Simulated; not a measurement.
# Boron (R-3m, 12 atoms a cell): a band-gap study from LDA to G0W0 at the band limit

Wanted: the gap of Boron (R-3m, 12 atoms a cell) by functionals, hybrids and G0W0, carried to the basis limit, with what remains uncertain.

Method: density functionals, hybrids, G0W0, plane waves, PAW.

Most raw output is cut from this account.

In doubt: masses and optical values from hybrid runs of this build are listed as unsure (step 10), which bears on the screening that GW takes from such a start.

## (1) The structure

The structure is trigonal, space group R-3m (No. 166). The conventional cell has a = 4.918 Å, b = 4.918 Å, c = 12.581 Å, α = 90.00°, β = 90.00°, γ = 120.00°. Nearest to B lie 6 B at 1.67 to 1.81 Å. B has 5 B at 1.79 to 1.81 Å nearest.

The cell and positions come from the Crystallography Open Database and are kept as given unless a step says otherwise. The default PAW set here is soft_2. Its files were made with PBE.

## (2) LDA bands

Levels along a band path, at the cheap level, show where the edges lie and whether the meshes to come will hold them.

This step: DFT, LDA, plane waves, PAW.

Contents of input.yaml:

```yaml
crystal:
  lattice:
    - [2.45895, 1.4196754444, 4.1935]
    - [-2.45895, 1.4196754444, 4.1935]
    - [0.0, -2.8393508888, 4.1935]
  atoms:
    - { symbol: B, position: [0.01019, 0.65361, 0.01019] }
    - { symbol: B, position: [0.01019, 0.01019, 0.65361] }
    - { symbol: B, position: [0.65361, 0.01019, 0.01019] }
    - { symbol: B, position: [0.98981, 0.34639, 0.98981] }
    - { symbol: B, position: [0.34639, 0.98981, 0.98981] }
    - { symbol: B, position: [0.98981, 0.98981, 0.34639] }
    - { symbol: B, position: [0.22118, 0.6306, 0.22118] }
    - { symbol: B, position: [0.22118, 0.22118, 0.6306] }
    - { symbol: B, position: [0.6306, 0.22118, 0.22118] }
    - { symbol: B, position: [0.77882, 0.3694, 0.77882] }
    - { symbol: B, position: [0.3694, 0.77882, 0.77882] }
    - { symbol: B, position: [0.77882, 0.77882, 0.3694] }
kpoints:
  mp_grid: { grid: [6, 6, 6] }
  band_path:
    path:
      - [[0.0, 0.0, 0.0], [0.5, 0.5, 0.5], [0.75692626, 0.24307374, 0.5]]
      - [[0.5, -0.24307374, 0.24307374], [0.5, 0.0, 0.0], [0.0, 0.0, 0.0], [0.37153687, -0.37153687, 0.0]]
      - [[0.62846313, 0.0, 0.37153687], [0.5, 0.0, 0.5], [0.0, 0.0, 0.0]]
    npoints: 10
hamiltonian:
  xc: lda
scf:
  occupations: { method: fermi_dirac, width: 0.02 }
  n_extra_bands: 8
output:
  eigenvalues: true
  forces: true
  stress: true
  write_density: true
  write_potential: true
  elf: true
  volumetric_format: npy
```

The run is started by

```console
$ dft run input.yaml --threads 3 --pin off --max-ram 64512MiB --backend cuda --events-out ev --progress --plain --runs-dir out --devices 1 --max-vram 24GiB  # rebuilt from the run's record
```

The job ended after 8 s (1 × NVIDIA H100 80GB HBM3 (shared by 3 runs) with 3 threads of AMD EPYC 7R13 (Zen 3), shared host; peak memory 0.96 GiB; 9.7 s of CPU time).

This step gave:

```yaml
pressure: -10.70 GPa
filled_bands: 18
gap: 1.442 eV
valence_top_at: T
conduction_bottom_at: Γ
least_direct_gap: 1.779 eV
```

The gap is indirect, with the least direct gap 0.34 eV higher. The pressure of -11 GPa says that this functional would shrink the cell; it is kept.

Electronic bands along the path, in eV, zero at the top of the highest nominally filled band:

| point | band 15 | band 16 | band 17 | band 18 | band 19 | band 20 | band 21 | band 22 |
| --- | --- | --- | --- | --- | --- | --- | --- | --- |
| Γ | -1.36 | -0.82 | -0.82 | -0.35 | 1.44 | 4.47 | 4.47 | 4.68 |
| halfway | -2.06 | -1.95 | -1.95 | -0.19 | 1.78 | 3.89 | 3.89 | 4.75 |
| T | -2.92 | -1.83 | -1.83 | 0.00 | 2.60 | 2.75 | 2.75 | 4.86 |
| halfway | -2.36 | -2.29 | -1.72 | -1.37 | 2.28 | 3.05 | 3.34 | 3.84 |
| H2 | -2.40 | -2.22 | -1.87 | -1.72 | 1.71 | 2.65 | 3.06 | 3.83 |
| jump to H0 | -2.40 | -2.22 | -1.87 | -1.72 | 1.71 | 2.65 | 3.06 | 3.83 |
| halfway | -2.21 | -2.09 | -1.99 | -1.03 | 1.71 | 2.74 | 3.10 | 4.11 |
| L | -2.63 | -1.89 | -1.67 | -0.57 | 1.93 | 3.22 | 3.58 | 4.85 |
| halfway | -2.21 | -2.08 | -1.51 | -0.64 | 1.99 | 3.28 | 3.86 | 4.87 |
| Γ | -1.36 | -0.82 | -0.82 | -0.35 | 1.44 | 4.47 | 4.47 | 4.68 |
| halfway | -2.68 | -1.80 | -1.74 | -0.94 | 2.28 | 2.56 | 4.35 | 4.41 |
| S0 | -2.69 | -2.31 | -1.96 | -1.66 | 1.85 | 2.18 | 3.12 | 3.82 |
| jump to S2 | -2.69 | -2.31 | -1.96 | -1.66 | 1.85 | 2.18 | 3.12 | 3.82 |
| halfway | -2.70 | -2.21 | -2.16 | -1.94 | 1.55 | 2.39 | 3.18 | 3.60 |
| F | -2.87 | -2.51 | -2.07 | -1.87 | 1.47 | 2.64 | 2.84 | 3.48 |
| halfway | -2.21 | -2.01 | -1.85 | -1.36 | 2.34 | 3.00 | 3.94 | 4.66 |
| Γ | -1.36 | -0.82 | -0.82 | -0.35 | 1.44 | 4.47 | 4.47 | 4.68 |

Electrostatic potential energy in the ac plane of the conventional cell at fractional y = 0.096, with atoms of B within 0.2 Å of it. With pseudopotentials it is smooth inside the atoms' cores, unlike the true potential.

Ten even steps from '0' (-44 eV) to '9' (13 eV), each cell a mean:
```
99862268852378
77887789986788
66788999999887
88899999999998
99999999999999
99999998899999
99999862269999
88899840058998
78889986689988
88999998899999
99999998899999
99999998899999
99999952269999
99988830048889
88523775676226
87300588884004
99766886787668
99987678876789
99985368853689
99987789987889
87324899997324
76102799996102
88657899998657
99886689876689
```
Columns run along a (4.9 Å; values clipped at the 3rd and 97th percentile), rows up along c (12.6 Å), edges of the conventional cell, whose origin can differ from the input's. Atoms in or near the plane, at fractional coordinates: B at (0.88, 0.11), B at (0.24, 0.11), B at (0.55, 0.44), B at (0.86, 0.36), B at (0.53, 0.69), B at (0.27, 0.36).

ELF in the ac plane of the conventional cell at fractional y = 0.096, with atoms of B within 0.2 Å of it. It is the smooth field of the valence electrons, not physical close to the nuclei.

Values, 24 rows by 14 columns, each cell a mean:
```
0.19 0.20 0.33 0.44 0.44 0.44 0.48 0.44 0.45 0.48 0.44 0.43 0.42 0.30
0.49 0.51 0.65 0.74 0.74 0.63 0.47 0.33 0.35 0.50 0.66 0.75 0.73 0.63
0.67 0.68 0.74 0.71 0.65 0.50 0.27 0.11 0.13 0.31 0.54 0.66 0.72 0.74
0.53 0.53 0.49 0.41 0.34 0.24 0.11 0.05 0.06 0.14 0.26 0.35 0.42 0.50
0.25 0.24 0.17 0.15 0.16 0.17 0.17 0.19 0.18 0.17 0.17 0.16 0.14 0.18
0.09 0.09 0.06 0.07 0.15 0.29 0.43 0.49 0.48 0.41 0.26 0.13 0.06 0.06
0.19 0.19 0.14 0.14 0.27 0.47 0.46 0.26 0.30 0.48 0.44 0.23 0.13 0.14
0.57 0.56 0.44 0.32 0.38 0.54 0.41 0.11 0.15 0.46 0.52 0.35 0.33 0.47
0.81 0.80 0.68 0.45 0.39 0.53 0.61 0.55 0.57 0.60 0.50 0.38 0.49 0.72
0.70 0.69 0.55 0.33 0.28 0.39 0.53 0.60 0.59 0.51 0.36 0.27 0.36 0.58
0.28 0.27 0.18 0.11 0.13 0.29 0.51 0.63 0.61 0.47 0.25 0.12 0.11 0.20
0.03 0.03 0.03 0.04 0.13 0.39 0.72 0.86 0.84 0.67 0.33 0.10 0.04 0.03
0.07 0.07 0.10 0.19 0.32 0.48 0.51 0.43 0.44 0.51 0.45 0.29 0.17 0.09
0.42 0.41 0.40 0.48 0.64 0.69 0.44 0.10 0.14 0.51 0.70 0.62 0.46 0.40
0.79 0.76 0.50 0.27 0.48 0.75 0.71 0.53 0.56 0.73 0.72 0.42 0.28 0.56
0.79 0.76 0.41 0.11 0.28 0.65 0.67 0.53 0.55 0.69 0.60 0.21 0.13 0.50
0.42 0.43 0.45 0.55 0.71 0.77 0.68 0.47 0.51 0.71 0.77 0.68 0.52 0.44
0.10 0.12 0.33 0.58 0.67 0.68 0.75 0.75 0.75 0.74 0.68 0.66 0.55 0.28
0.08 0.11 0.38 0.61 0.55 0.41 0.54 0.70 0.69 0.51 0.42 0.57 0.59 0.32
0.30 0.32 0.58 0.84 0.90 0.77 0.55 0.41 0.42 0.59 0.81 0.90 0.81 0.52
0.64 0.61 0.37 0.41 0.67 0.77 0.50 0.16 0.21 0.57 0.77 0.63 0.38 0.41
0.72 0.67 0.24 0.09 0.31 0.53 0.35 0.09 0.12 0.40 0.52 0.25 0.09 0.31
0.42 0.41 0.38 0.50 0.70 0.72 0.46 0.16 0.20 0.52 0.73 0.67 0.46 0.37
0.13 0.15 0.28 0.50 0.65 0.67 0.54 0.32 0.36 0.57 0.67 0.63 0.46 0.24
```
Columns run along a (4.9 Å), rows up along c (12.6 Å), edges of the conventional cell, whose origin can differ from the input's. Atoms in or near the plane, at fractional coordinates: B at (0.88, 0.11), B at (0.24, 0.11), B at (0.55, 0.44), B at (0.86, 0.36), B at (0.53, 0.69), B at (0.27, 0.36).

## (3) r2SCAN

The meta-GGA depends on the orbitals through the kinetic-energy density, which usually opens the gap somewhat.

This step: DFT, r2SCAN, plane waves, PAW.

input.yaml: that of step 2 with these lines changed.

```diff
@@ -22,10 +22,16 @@
     path:
-      - [[0.0, 0.0, 0.0], [0.5, 0.5, 0.5], [0.75692626, 0.24307374, 0.5]]
-      - [[0.5, -0.24307374, 0.24307374], [0.5, 0.0, 0.0], [0.0, 0.0, 0.0], [0.37153687, -0.37153687, 0.0]]
-      - [[0.62846313, 0.0, 0.37153687], [0.5, 0.0, 0.5], [0.0, 0.0, 0.0]]
-    npoints: 10
+      - [0.0, 0.0, 0.0]
+      - [0.5, 0.5, 0.5]
+      - [0.75692626, 0.24307374, 0.5]
+      - [0.5, -0.24307374, 0.24307374]
+      - [0.5, 0.0, 0.0]
+      - [0.37153687, -0.37153687, 0.0]
+      - [0.62846313, 0.0, 0.37153687]
+      - [0.5, 0.0, 0.5]
+      - [0.1, 0.1, 0.1]
+    npoints: 1
 hamiltonian:
-  xc: lda
+  xc: r2scan
 scf:
-  occupations: { method: fermi_dirac, width: 0.02 }
+  occupations: { method: fixed }
   n_extra_bands: 8
@@ -35,5 +41 @@
   stress: true
-  write_density: true
-  write_potential: true
-  elf: true
-  volumetric_format: npy
```

Run time: 7.2 s. Hardware: 1 × NVIDIA H100 80GB HBM3 (shared by 3 runs) with 3 threads; peak memory 1.1 GiB; 7.3 s of CPU time.

Numbers from this step:

| Quantity | Value |
| --- | --- |
| pressure | -3.650 GPa |
| gap | 1.531 eV |
| valence top at | T |
| conduction bottom at | F |
| least direct gap | 1.951 eV |

The gap stands +0.09 eV against LDA, and the conduction bottom moves to (0.500, 0.000, 0.500).

## (4) HSE06

HSE06 mixes in a quarter of exact exchange at short range. Exchange couples all pairs of k points, which makes a full band path dear, so levels are read on the mesh and at chosen points.

This step: DFT, HSE06, plane waves, PAW.

input.yaml: that of step 3 with these lines changed.

```diff
@@ -19,3 +19,3 @@
 kpoints:
-  mp_grid: { grid: [6, 6, 6] }
+  mp_grid: { grid: [4, 4, 4] }
   band_path:
@@ -33,3 +33,3 @@
 hamiltonian:
-  xc: r2scan
+  xc: hse06
 scf:
@@ -39,3 +39 @@
   eigenvalues: true
-  forces: true
-  stress: true
```

The job ended after 14 s (1 × NVIDIA H100 80GB HBM3 (shared by 3 runs) with 3 threads; peak memory 1.2 GiB).

Numbers from this step:

- gap: 2.011 eV
- valence top at: T
- conduction bottom at: Γ
- least direct gap: 2.403 eV

The gap stands +0.57 eV against LDA.

## (5) PBE0

PBE0 differs from HSE06 by long-range exchange, so the pair shows what that tail is worth.

This step: DFT, PBE0, plane waves, PAW.

input.yaml: that of step 4 with these lines changed.

```diff
@@ -33,3 +33,3 @@
 hamiltonian:
-  xc: hse06
+  xc: pbe0
 scf:
```

Wall time 17 s (1 × NVIDIA H100 80GB HBM3 (shared by 3 runs) with 3 threads); peak memory 1.2 GiB; 32 s of CPU time.

This step gave:

```yaml
gap: 2.676 eV
valence_top_at: T
conduction_bottom_at: Γ
least_direct_gap: 3.079 eV
```

The gap stands +1.23 eV against LDA.

## (6) Dielectric tensor

The response to a uniform field gives ε∞, a yardstick for the screening that GW builds on its mesh.

This step: dielectric response by perturbation theory, LDA, plane waves, PAW.

input.yaml: that of step 5 with these lines changed.

```diff
@@ -19,21 +19,7 @@
 kpoints:
-  mp_grid: { grid: [4, 4, 4] }
-  band_path:
-    path:
-      - [0.0, 0.0, 0.0]
-      - [0.5, 0.5, 0.5]
-      - [0.75692626, 0.24307374, 0.5]
-      - [0.5, -0.24307374, 0.24307374]
-      - [0.5, 0.0, 0.0]
-      - [0.37153687, -0.37153687, 0.0]
-      - [0.62846313, 0.0, 0.37153687]
-      - [0.5, 0.0, 0.5]
-      - [0.1, 0.1, 0.1]
-    npoints: 1
+  mp_grid: { grid: [6, 6, 6] }
 hamiltonian:
-  xc: pbe0
+  xc: lda
 scf:
   occupations: { method: fixed }
-  n_extra_bands: 8
-output:
-  eigenvalues: true
+dielectric: {}
```

Elapsed: 16 s, on 1 × NVIDIA H100 80GB HBM3 (shared by 3 runs) with 3 threads; peak memory 1.6 GiB.

This step gave:

```yaml
stated_error_of_eps_infinity: 0.04
```

One over ε∞ averages 0.11, well under the quarter of exact exchange in PBE0, which by this rule of thumb may open the gap too far.

High-frequency dielectric tensor:

```
10.22  0.00  0.00
 0.00 10.22  0.00
 0.00  0.00  7.65
```

## (7) G0W0, 4×4×4 mesh, 92 empty bands, screening to 60 eV

G0W0 replaces the xc potential by the self-energy, built once from these orbitals. Only a window of levels is corrected, while the sums run over the empty bands that the input names.

This step: G0W0 on LDA, plane waves, PAW.

input.yaml: that of step 6 with these lines changed.

```diff
@@ -19,3 +19,3 @@
 kpoints:
-  mp_grid: { grid: [6, 6, 6] }
+  mp_grid: { grid: [4, 4, 4] }
 hamiltonian:
@@ -24,2 +24,7 @@
   occupations: { method: fixed }
-dielectric: {}
+gw:
+  n_empty_bands: 92
+  ecut_chi: 60
+  qp_bands: [v4, c4]
+  qp_kpoints: band_edges
+  screening: { model: contour_deformation }
```

Wall time 4 s (1 × NVIDIA H100 80GB HBM3 (shared by 3 runs) with 3 threads); peak memory 1.1 GiB; 5.9 s of CPU time.

This step gave:

```yaml
bands_summed: 110
rpa_eps_infinity_on_this_mesh_eigenvalues: 7.633, 10.53, 10.53
plane_waves_in_the_screening_matrix: 101
g0w0_gap_on_the_mesh: 1.718 eV
k_of_the_valence_top: -0.5, -0.5, -0.5
k_of_the_conduction_bottom: 0, 0, 0
starting_gap_on_the_mesh: 1.442 eV
least_direct_g0w0_gap_on_the_computed_points: 2.114 eV
```

The gap on the mesh goes from 1.44 eV to 1.72 eV, a correction of +0.28 eV. Between the two edge states, bare exchange in place of the xc potential would open the gap by 4.86 eV, and correlation takes back 4.58 eV.

## (8) G0W0, 4×4×4 mesh, 262 empty bands, screening to 120 eV

Bands and screening cutoff are moved together, since each hides the error of the other.

input.yaml: that of step 7 with these lines changed.

```diff
@@ -25,4 +25,4 @@
 gw:
-  n_empty_bands: 92
-  ecut_chi: 60
+  n_empty_bands: 262
+  ecut_chi: 120
   qp_bands: [v4, c4]
```

Wall time 6.3 s (1 × NVIDIA H100 80GB HBM3 (shared by 3 runs) with 3 threads); peak memory 1.3 GiB.

Numbers from this step:

```yaml
bands_summed: 280
rpa_eps_infinity_on_this_mesh_eigenvalues: 7.476, 10.27, 10.27
plane_waves_in_the_screening_matrix: 271
g0w0_gap_on_the_mesh: 1.868 eV
k_of_the_valence_top: -0.5, -0.5, -0.5
k_of_the_conduction_bottom: 0, 0, 0
starting_gap_on_the_mesh: 1.442 eV
least_direct_g0w0_gap_on_the_computed_points: 2.248 eV
```

Against the run with 4×4×4 mesh, 92 empty bands, screening to 60 eV, the gap moves by +0.15 eV.

## (9) G0W0, 4×4×4 mesh, 564 empty bands, screening to 200 eV

input.yaml: that of step 8 with these lines changed.

```diff
@@ -25,4 +25,4 @@
 gw:
-  n_empty_bands: 262
-  ecut_chi: 120
+  n_empty_bands: 564
+  ecut_chi: 200.0
   qp_bands: [v4, c4]
```

It took 19 s on 1 × NVIDIA H100 80GB HBM3 (shared by 3 runs) with 3 threads; peak memory 2 GiB.

This step gave:

| Item | Value |
| --- | --- |
| bands summed | 582 |
| RPA ε∞ on this mesh (eigenvalues) | 7.469, 10.25, 10.25 |
| plane waves in the screening matrix | 549 |
| q-points in the mesh | 64 |
| G0W0 gap on the mesh | 1.932 eV |
| k of the valence top | -0.5, -0.5, -0.5 |
| k of the conduction bottom | 0, 0, 0 |
| starting gap on the mesh | 1.442 eV |
| Z at the valence top | 0.7913 |
| Z at the conduction bottom | 0.8042 |
| least direct G0W0 gap on the computed points | 2.307 eV |

Against the run with 4×4×4 mesh, 262 empty bands, screening to 120 eV, the gap moves by +0.06 eV.

Limits: finite bands, cutoff and mesh. v1 is the top filled band, c1 the lowest empty one. Levels before and after the correction, in eV, zero at the valence-band top of each column:

|  | conduction bottom | valence top |
| --- | --- | --- |
| Kohn-Sham | 1.44 | 0.00 |
| G0W0 | 1.93 | 0.00 |

|  | level | occupation | energy (eV) |
| --- | --- | --- | --- |
| Kohn-Sham | Γ v3-v2 | 2 | -0.818 |
| Kohn-Sham | Γ v1 | 2 | -0.355 |
| Kohn-Sham | Γ c1 | 0 | 1.442 |
| Kohn-Sham | Γ c2-c3 | 0 | 4.470 |
| Kohn-Sham | (-0.5 -0.5 -0.5) v3-v2 | 2 | -1.827 |
| Kohn-Sham | (-0.5 -0.5 -0.5) v1 | 2 | 0.000 |
| Kohn-Sham | (-0.5 -0.5 -0.5) c1 | 0 | 2.601 |
| Kohn-Sham | (-0.5 -0.5 -0.5) c2-c3 | 0 | 2.755 |
| G0W0 | Γ v3-v2 | 2 | -1.126 |
| G0W0 | Γ v1 | 2 | -0.374 |
| G0W0 | Γ c1 | 0 | 1.932 |
| G0W0 | Γ c2-c3 | 0 | 5.230 |
| G0W0 | (-0.5 -0.5 -0.5) v3-v2 | 2 | -1.963 |
| G0W0 | (-0.5 -0.5 -0.5) v1 | 2 | 0.000 |
| G0W0 | (-0.5 -0.5 -0.5) c1 | 0 | 3.268 |
| G0W0 | (-0.5 -0.5 -0.5) c2-c3 | 0 | 3.422 |

How the two edges are built up, in eV (the quasiparticle level is the starting level plus Σx plus Σc less Vxc):

| run | edge | start | Σx | Σc | Vxc | Z | QP |
| --- | --- | --- | --- | --- | --- | --- | --- |
| 110 bands | valence top | 8.73 | -15.38 | 1.32 | -14.57 | 0.80 | 9.23 |
| 110 bands | conduction bottom | 10.17 | -8.19 | -3.27 | -12.24 | 0.81 | 10.95 |
| 280 bands | valence top | 8.73 | -15.38 | 0.78 | -14.57 | 0.79 | 8.70 |
| 280 bands | conduction bottom | 10.17 | -8.19 | -3.66 | -12.24 | 0.81 | 10.56 |
| 582 bands | valence top | 8.73 | -15.38 | 0.57 | -14.57 | 0.79 | 8.49 |
| 582 bands | conduction bottom | 10.17 | -8.19 | -3.80 | -12.24 | 0.80 | 10.42 |

## (10) G0W0@HSE06, 4×4×4 mesh, 564 empty bands, screening to 200 eV

The same correction from a different start measures what one shot leaves open.

This step: G0W0 on HSE06, plane waves, PAW.

input.yaml: that of step 9 with these lines changed.

```diff
@@ -21,3 +21,3 @@
 hamiltonian:
-  xc: lda
+  xc: hse06
 scf:
```

It took 58 s on 1 × NVIDIA H100 80GB HBM3 (shared by 3 runs) with 3 threads; peak memory 2.2 GiB; 87 s of CPU time.

This step gave:

* bands summed: 582
* RPA ε∞ on this mesh (eigenvalues): 6.245, 8.259, 8.259
* plane waves in the screening matrix: 549
* G0W0 gap on the mesh: 2.167 eV
* k of the valence top: -0.5, -0.5, -0.5
* k of the conduction bottom: 0, 0, 0
* starting gap on the mesh: 2.011 eV
* least direct G0W0 gap on the computed points: 2.549 eV

Against the run with 4×4×4 mesh, 564 empty bands, screening to 200 eV on LDA, the gap moves by +0.23 eV, while the start moved by +0.57 eV.

(Part 1 of 2 ends here.)

[Paths, hosts, dates, memory and timing lines, banners, echoed tables and standing remarks are left out of the program output.]

[Logs are printed without paths, hosts, clocks, repeated set-up lines and the standing remarks that a program may print on its own settings, such as how far it seeks lower states.]

[Runs of the session that timed out or met a known fault of the program may be left out.]

[Cells called generated may have been cut or substituted from an entry of the Crystallography Open Database or the Materials Project.]

[Hosts, paths, dates, database ids (printed as entryN), source tags and the programs' standing remarks are cut or masked in the printed files.]
